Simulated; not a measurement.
# Optical spectrum of InBiTe3 (model structure), level by level, part 2 of 2

How far do the settings move the optical read-outs of InBiTe3 (model structure)? The structure is a model built here, which may or may not match a known phase.

DFT, PBE, plane-wave PAW, default files, scalar-relativistic, independent-particle optical response without local fields.

So far. Step 4 (Functional LDA): The static polarisability goes from 17.6 to 19.2 Å, the least direct gap goes from 0.956 to 0.856 eV, the onset goes from 0.956 to 0.856 eV and the strongest peak goes from 2.41 to 2.31 eV, at about the same cost. Step 5 (Sum at the mesh points, 10×10×1): The static polarisability goes from 17.6 to 18.1 Å and the least direct gap stays at 0.956 eV, in 43 % of the base run's time.

## (7) Biaxial strain, x -4.0 %, y -4.0 %

How does the response follow a deformation of the cell?

Contents of input.yaml:

```yaml
crystal:
  lattice:
    - [4.1924547893, -2.7e-09, 0.0]
    - [2.096227397, 3.6307723504, 0.0]
    - [0.0, 0.0, 38.2152831058]
  atoms:
    - { symbol: Bi, position: [0.3333333333, 0.3333333333, 0.2480727594] }
    - { symbol: Te, position: [0.0, 0.0, 0.3027984767] }
    - { symbol: Te, position: [0.6666666667, 0.6666666667, 0.2023360252] }
    - { symbol: Te, position: [0.3333333333, 0.3333333333, 0.392547604] }
    - { symbol: In, position: [0.6666666667, 0.6666666667, 0.3542430479] }
  periodic: [true, true, false]
kpoints:
  mp_grid: { grid: [7, 7, 1] }
scf:
  occupations: { method: fixed }
hamiltonian:
  xc: pbe
  pseudopotentials: { kind: paw }
output:
  optics:
    e_range: [0, 15]
    de: 0.05
    sigma: 0.1
    nscf_kmesh: { grid: [12, 12, 1] }
    bands: { spectra_wanted_up_to: 15 }
```

Command:

```sh
$ dft run input.yaml --threads 4 --pin off --max-ram 8192MiB --backend cpu --events-out ev --progress --plain --runs-dir out
```

Numbers of over 12 decimals in the logs are rounded to 6 here.

The log of the run:

```text
[...]
Crystal: 5 atoms, lattice volume = 581.707 Å³
Basis set: ecut = 420 eV, 11209 PW (Γ)
Bands: 46, of which v1, the nominal top of the filled ones, is band 38 counted from 1 (37 counted from 0)
[...]
k-points: 8 of 49 (time reversal used)
[...]
SCF 1 converged in 14 iterations: F = -38935.231502 eV  dr2 = 3.85e-12
[...]
SCF converged after 14 iterations
Free energy (F): -38935.231502 eV
[...]
Fermi energy:    -5.230139 eV
[...]
(head of the table of spectra)
# eps_inf(xx yy zz) = 6.827547 6.827547 5.110115
# eps_inf_bands = all
# eps_inf_summed_bands(xx yy zz) = 6.795936 6.795936 5.078421
# eps_inf_completed(xx yy zz) = 6.827547 6.827547 5.110115
# k_sum = mesh_cells
# eps2_relative_error = 0.0006
# eps_inf_relative_error = 0.0038
# f_sum_n_eff(xx yy zz) = 43.108462 43.108462 43.039245 of n_electrons = 76.000000
# f_sum_n_eff_momentum_only(xx yy zz) = 26.428157 26.428157 26.379790
# n_bands = 148
# n_bands_set_by = photon_energy
# valid_up_to_ev = 22.154410
# evaluated_top_ev = 60.750000
# all_electron_strengths = true
# band_completion = completed
# lanczos_steps = 6
# wanted_up_to_ev = 15.000000
# change_inside_cells = 0.0005 (estimated)
```

Run time: 2.8 min. Hardware: 4 threads of AMD EPYC 7R43, shared host; peak memory 2.6 GiB.

Read-outs, printed or worked out from the files:

- static polarisability along x: 17.72 Å
- onset (0.5 % absorbance, or the direct gap if higher): 0.9975 eV
- strongest absorbance peak: 2.610 eV
- peak absorbance: 31.48 %
- least direct gap on the mesh: 0.9975 eV
- bands summed: 148
- program's estimate of the k-sum error in Im epsilon: 0.06 %
- electrons in the f-sum: 43.11

The atoms keep their fractional positions in the strained cell; they aren't relaxed.

The absorbance of the free sheet has structure finer than the step of the table below, so its rows give means over 0.5 eV, whole bins alone (the curve runs from 0 to 15 eV). Peaks (eV: height): base run 1.50: 23.6, 2.40: 31.7, 6.60: 18.7; biaxial strain, x -4.0 %, y -4.0 % 1.60: 25.6, 2.60: 31.5, 6.50: 20.7.

The runs together. Table of absorbance of the free sheet by photon energy; means over each step:

| photon energy (eV) | base run (%) | biaxial strain, x -4.0 %, y -4.0 % (%) |
| --- | --- | --- |
| 0.5 | 1.8e-4 | 0 |
| 1.0 | 1.27 | 0.974 |
| 1.5 | 17.4 | 17.1 |
| 2.0 | 20.2 | 19.5 |
| 2.5 | 29.4 | 28.6 |
| 3.0 | 25.2 | 26.2 |
| 3.5 | 18.7 | 21.0 |
| 4.0 | 10.4 | 16.4 |
| 4.5 | 9.23 | 11.7 |
| 5.0 | 9.77 | 11.7 |
| 5.5 | 9.27 | 11.1 |
| 6.0 | 12.5 | 14.3 |
| 6.5 | 16.3 | 17.9 |
| 7.0 | 14.7 | 16.0 |
| 7.5 | 11.5 | 12.4 |
| 8.0 | 10.6 | 11.4 |
| 8.5 | 8.18 | 8.92 |
| 9.0 | 6.89 | 7.21 |
| 9.5 | 6.85 | 6.91 |
| 10.0 | 6.11 | 6.62 |
| 10.5 | 5.58 | 5.85 |
| 11.0 | 5.78 | 5.45 |
| 11.5 | 4.54 | 5.18 |
| 12.0 | 4.30 | 4.47 |
| 12.5 | 4.12 | 4.07 |
| 13.0 | 3.79 | 3.69 |
| 13.5 | 4.19 | 3.85 |
| 14.0 | 4.05 | 3.54 |
| 14.5 | 3.49 | 3.50 |

The static polarisability goes from 17.6 to 17.7 Å, the least direct gap goes from 0.956 to 0.998 eV, the onset goes from 0.956 to 0.998 eV and the strongest peak goes from 2.41 to 2.61 eV, at about the same cost.

## (8) Functional PBEsol

Against step 3, at the same geometry, the functional changes.

This step: DFT, PBEsol, plane-wave PAW, default files, scalar-relativistic, independent-particle optical response without local fields.

input.yaml, as its differences from that of step 7:

```diff
@@ -2,4 +2,4 @@
   lattice:
-    - [4.1924547893, -2.7e-09, 0.0]
-    - [2.096227397, 3.6307723504, 0.0]
+    - [4.3671404055, -2.8e-09, 0.0]
+    - [2.1835702052, 3.7820545316, 0.0]
     - [0.0, 0.0, 38.2152831058]
@@ -17,3 +17,3 @@
 hamiltonian:
-  xc: pbe
+  xc: pbesol
   pseudopotentials: { kind: paw }
```

Total energies of two functionals don't compare.

The log of the run:

```text
[...]
Crystal: 5 atoms, lattice volume = 631.193 Å³
Basis set: ecut = 420 eV, 12433 PW (Γ)
Bands: 46, of which v1, the nominal top of the filled ones, is band 38 counted from 1 (37 counted from 0)
[...]
k-points: 8 of 49 (time reversal used)
[...]
SCF 1 converged in 15 iterations: F = -38472.845632 eV  dr2 = 8.30e-12
[...]
SCF converged after 15 iterations
Free energy (F): -38472.845632 eV
[...]
Fermi energy:    -5.515118 eV
[...]
(head of the table of spectra)
# eps_inf(xx yy zz) = 7.015604 7.015604 5.159847
# eps_inf_bands = all
# eps_inf_summed_bands(xx yy zz) = 6.985689 6.985689 5.129867
# eps_inf_completed(xx yy zz) = 7.015604 7.015604 5.159847
# k_sum = mesh_cells
# eps2_relative_error = 0.0005
# eps_inf_relative_error = 0.0038
# f_sum_n_eff(xx yy zz) = 42.424169 42.424169 42.402983 of n_electrons = 76.000000
# f_sum_n_eff_momentum_only(xx yy zz) = 26.351543 26.351543 26.276286
# n_bands = 153
# n_bands_set_by = photon_energy
# valid_up_to_ev = 22.039963
# evaluated_top_ev = 60.250000
# all_electron_strengths = true
# band_completion = completed
# lanczos_steps = 6
# wanted_up_to_ev = 15.000000
# change_inside_cells = 0.0004 (estimated)
```

Elapsed: 3.1 min, on 4 threads; peak memory 2.8 GiB.

This step gave:

| Property | Result |
| --- | --- |
| static polarisability along x | 18.29 Å |
| onset (0.5 % absorbance, or the direct gap if higher) | 0.9136 eV |
| strongest absorbance peak | 2.369 eV |
| peak absorbance | 32.42 % |
| least direct gap on the mesh | 0.9136 eV |
| bands summed | 153 |
| spectra valid up to | 22.04 eV |
| program's estimate of the k-sum error in Im epsilon | 0.05 % |
| electrons in the f-sum | 42.42 |

The absorbance of the free sheet has structure finer than the step of the table below, so its rows give means over 0.5 eV, whole bins alone (the curve runs from 0 to 15 eV). Peaks (eV: height): base run 1.50: 23.6, 2.40: 31.7, 6.60: 18.7; functional PBEsol 1.45: 24.3, 2.35: 32.3, 6.55: 19.0.

The runs together. Table of absorbance of the free sheet by photon energy; means over each step:

| photon energy (eV) | base run (%) | functional PBEsol (%) |
| --- | --- | --- |
| 0.5 | 1.8e-4 | 0.00119 |
| 1.0 | 1.27 | 1.67 |
| 1.5 | 17.4 | 18.3 |
| 2.0 | 20.2 | 21.0 |
| 2.5 | 29.4 | 29.4 |
| 3.0 | 25.2 | 24.8 |
| 3.5 | 18.7 | 18.7 |
| 4.0 | 10.4 | 9.93 |
| 4.5 | 9.23 | 9.60 |
| 5.0 | 9.77 | 9.73 |
| 5.5 | 9.27 | 9.27 |
| 6.0 | 12.5 | 12.6 |
| 6.5 | 16.3 | 16.8 |
| 7.0 | 14.7 | 14.3 |
| 7.5 | 11.5 | 11.3 |
| 8.0 | 10.6 | 10.3 |
| 8.5 | 8.18 | 7.92 |
| 9.0 | 6.89 | 6.77 |
| 9.5 | 6.85 | 6.61 |
| 10.0 | 6.11 | 6.04 |
| 10.5 | 5.58 | 5.42 |
| 11.0 | 5.78 | 5.68 |
| 11.5 | 4.54 | 4.47 |
| 12.0 | 4.30 | 4.22 |
| 12.5 | 4.12 | 4.06 |
| 13.0 | 3.79 | 3.75 |
| 13.5 | 4.19 | 4.15 |
| 14.0 | 4.05 | 3.98 |
| 14.5 | 3.49 | 3.46 |

The static polarisability goes from 17.6 to 18.3 Å, the least direct gap goes from 0.956 to 0.914 eV, the onset goes from 0.956 to 0.914 eV and the strongest peak goes from 2.41 to 2.37 eV, at about the same cost.

## (9) The ladder

Missteps, static runs and runs along another axis are left out of this table.

Times are for 4 threads of AMD EPYC 7R43, shared host. Results by setting:

| no. | run | static polarisability along x (Å) | least direct gap on the mesh (eV) | time | memory (GiB) |
| --- | --- | --- | --- | --- | --- |
| 1 | spectrum | 17.59 | 0.9559 | 3.4 min | 2.8 |
| 2 | functional LDA | 19.17 | 0.8562 | 3.3 min | 2.8 |
| 3 | sum at the mesh points, 10×10×1 (k not converged) | 18.10 | 0.9559 | 87 s | 2.6 |
| 4 | biaxial strain, x -4.0 %, y -4.0 % | 17.72 | 0.9975 | 2.8 min | 2.6 |
| 5 | functional PBEsol | 18.29 | 0.9136 | 3.1 min | 2.8 |

## (10) What came out

```
static polarisability along x                         : 17.6 Å
onset (0.5 % absorbance, or the direct gap if higher) : 0.956 eV
strongest absorbance peak                             : 2.41 eV
peak absorbance                                       : 31.7 %
```

The static polarisability, missteps apart, moves most in “functional LDA” (+9 %), “functional PBEsol” (+4 %) and “sum at the mesh points, 10×10×1” (+3 %). It changes by under 1 % in “biaxial strain, x -4.0 %, y -4.0 %”. Lines 0.1 eV wide carry a tail of absorption under the direct gap, past the threshold already at 0.91 eV. Across the runs of step 9 the static polarisability along x runs from 17.6 Å (spectrum) to 19.2 Å (functional LDA), while the wall time spans a factor of 2.3. Excitons and phonon-assisted transitions are missing, and so are local fields; PBE gaps are as a rule too small, which pulls the onset down and the polarisability up, while the missing spin-orbit coupling works the other way with such heavy atoms. In the base run ε includes the program's bounded estimate of what the bands above those summed add. Spin-orbit coupling is left out although heavy atoms are present. In the base run the cell is 38.2 Å high, and the in-plane polarisability is (ε − 1) times that height over 4π; a run in another cell uses its own height.

[Logs are printed without paths, hosts, clocks, repeated set-up lines and the standing remarks that a program may print on its own settings, such as how far it seeks lower states.]

[Hosts, paths, dates, database ids (printed as entryN), source tags and the programs' standing remarks are cut or masked in the printed files.]
